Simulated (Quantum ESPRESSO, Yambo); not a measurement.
Two runs on LiF (Griceite).

It takes space group Fm-3m (No. 225, cubic). Conventional cell: a = 4.028 Å, b = 4.028 Å, c = 4.028 Å, α = 90.00°, β = 90.00°, γ = 90.00°. Nearest to Li lie 6 F at 2.01 Å. F has 6 Li at 2.01 Å nearest. Farther neighbours and most contacts between anions are not listed.

```xyz
2
Lattice="0.0000 2.0140 2.0140 2.0140 0.0000 2.0140 2.0140 2.0140 0.0000" Properties=species:S:1:pos:R:3 pbc="T T T"
Li    0.0000    0.0000    0.0000
F     2.0140    2.0140    2.0140
```

The cell and positions come from the Crystallography Open Database and are kept as given unless a step says otherwise.

The first (Yambo, G0W0 on PBE, norm-conserving files, 8×8×8 mesh, 83 bands, screening to 231.3 eV, Godby-Needs plasmon pole) moved the gap on the mesh from 9.11 eV to 13.34 eV.

Q: What gap does the second give (Yambo, one-shot COHSEX on PBE, norm-conserving files, 8×8×8 mesh, 83 bands, screening to 231.3 eV, static)?

15.94 eV, that is +2.60 eV from the first. The static limit lacks the factor Z and usually overshoots.

In the one-shot COHSEX run levels were corrected at 1 k point alone, so a gap called «on the mesh» is the least over those, and an edge elsewhere would be missed.

Measured cost of this study's runs, whether or not they are used above (PBE, LiF, 2 atoms, k-mesh 8×8×8, cutoff 72 Ry), all on 4 MPI ranks of Arm Neoverse V1, shared host:

| program | run | bands | wall time |
| --- | --- | --- | --- |
| Quantum ESPRESSO's pw.x | SCF | – | 2.1 s |
| Quantum ESPRESSO's pw.x | states at fixed density | 197 | 20 s |

Each time is that of one step. Some steps read the files of earlier runs, which need not all be listed here.

[Paths, hosts, dates, memory and timing lines, banners, echoed tables and standing remarks are left out of the program output.]

[Logs are printed without paths, hosts, clocks, repeated set-up lines and the standing remarks that a program may print on its own settings, such as how far it seeks lower states.]

[Runs of the session that timed out or met a known fault of the program may be left out.]

[Hosts, paths, dates, database ids (printed as entryN), source tags and the programs' standing remarks are cut or masked in the printed files.]

[This study's Quantum ESPRESSO runs used version 7.5.]
